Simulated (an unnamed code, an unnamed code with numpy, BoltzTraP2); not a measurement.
# Cd2SeS: |S| of holes against n = N_ionised, fitted and tested on a withheld row

System: Cd2SeS, 2 Cd, 1 Se and 1 S in the cell, space group P3m1. Cell as run: a = 4.165, b = 4.165, c = 6.810 Å, angles 90.0, 90.0, 120.0°, 4 atoms. From the study “What limits the mobility in Cd2SeS”.

Method: DFT PBEsol+D3(BJ), scalar-relativistic, plane waves, PAW (unnamed code). Settings shared by all rows: cutoff 420 eV. The relaxation-time mobilities include in-scattering, computed again from the inputs after a first pass without it. The continuum model cannot tell whether a carrier traps itself on a few atoms, as holes do in many halides and oxides. Two models stand side by side: the polaron model dresses the carrier and counts polar modes alone, while the relaxation-time model keeps the bare mass and adds acoustic and impurity scattering, so their mobilities need not agree. Hellwarth's formula also reads low where kT is well under the phonon energy, by about 3kT/2ħω. These are closed-form models on parabolic, isotropic bands, good for trends.

Parabolic valleys; elastic rates added, polar scattering with in-scattering (Rode's ladder).

The table, with one value held back:

```
n = N_ionised (cm⁻³)  |S| of holes (μV/K)
            1.000e15                 1118
            1.000e16                    ?
            1.000e17                  727
            1.000e18                  544
            1.000e19                  363
            1.000e20                  177
```

Q: Choose a law, fit it, and give the withheld |S| of holes (n = N_ionised = 1.000e16 cm⁻³).

**Law.** For a non-degenerate semiconductor the Seebeck coefficient moves by (k/e) ln 10 = 198 μV/K for each decade of carriers, a straight line in log10 n. Only rows with |S| over 200 μV/K (a picked bound, near the onset of degeneracy) and past any maximum of |S| are used. In symbols, S = c0 + c1 log10 n, with |S| of holes in μV/K.

**Fit.** Least squares on 4 rows: the means are 17.25 for log10 n and 688 for the value; the sums about the means are Sxx = 8.75 and Sxy = -1654. So c1 = Sxy/Sxx = -189.03 and c0 = 688 − c1 × 17.25 = 3948.74.

```
n = N_ionised (cm⁻³)  log10 n  computed     fit  computed − fit
            1.000e15       15      1118  1113.3             4.7
            1.000e17       17       727   735.2            -8.2
            1.000e18       18       544   546.2            -2.2
            1.000e19       19       363   357.2             5.8
```

The slope is -189 μV/K a decade, 95 % of the non-degenerate 198.

**Prediction.** At n = N_ionised = 1.000e16 cm⁻³, log10 n = 16, so the law predicts 924.3 μV/K. The computed value is 921 μV/K, 3.3 below the prediction (0.4 % of it). The row lies between fitted rows, so this is an interpolation. The miss is smaller than the rms residual of the fit, 5.7.

Measured cost of this study's runs, whether or not they are used above (PBEsol+D3(BJ), Cd2SeS, 4 atoms), all on 2 threads of AMD EPYC 9R45 (Zen 5), shared host:

| program | run | k-mesh | cutoff | dense mesh | runs | wall time |
| --- | --- | --- | --- | --- | --- | --- |
| unnamed code | SCF | 6×6×4 | 420 eV | – | 1 | 1.4 s |
| unnamed code | cell relaxation | 9×9×6 | 420 eV | – | 1 | 20 s |
| unnamed code | SCF | 9×9×6 | 420 eV | – | 1 | 5.8 s |
| unnamed code | cell relaxation | 9×9×4 | 420 eV | – | 2 | 4.5 to 5 s each |
| unnamed code | SCF, dense-mesh levels and bands, from a saved state | 9×9×4 | 420 eV | 18×18×10 | 1 | 16 s |
| unnamed code | SCF and states at listed k-points, from a saved state | 9×9×4 | 420 eV | – | 1 | 5.9 s |
| BoltzTraP2 | BoltzTraP2 interpolation and integration | – | – | 18×18×10 | 1 | 2.9 s |
| unnamed code | relaxation of atoms and states at listed k-points | 6×6×4 | 420 eV | – | 6 | 3.8 to 11 s each |
| unnamed code | DFPT phonons | 9×9×4 | 420 eV | – | 1 | 1.8 min |

[Launcher and loader lines and one remark on files are left out of these logs.]

[Logs are printed without paths, hosts, clocks, repeated set-up lines and the standing remarks that a program may print on its own settings, such as how far it seeks lower states.]

[Hosts, paths, dates, database ids (printed as entryN), source tags and the programs' standing remarks are cut or masked in the printed files.]
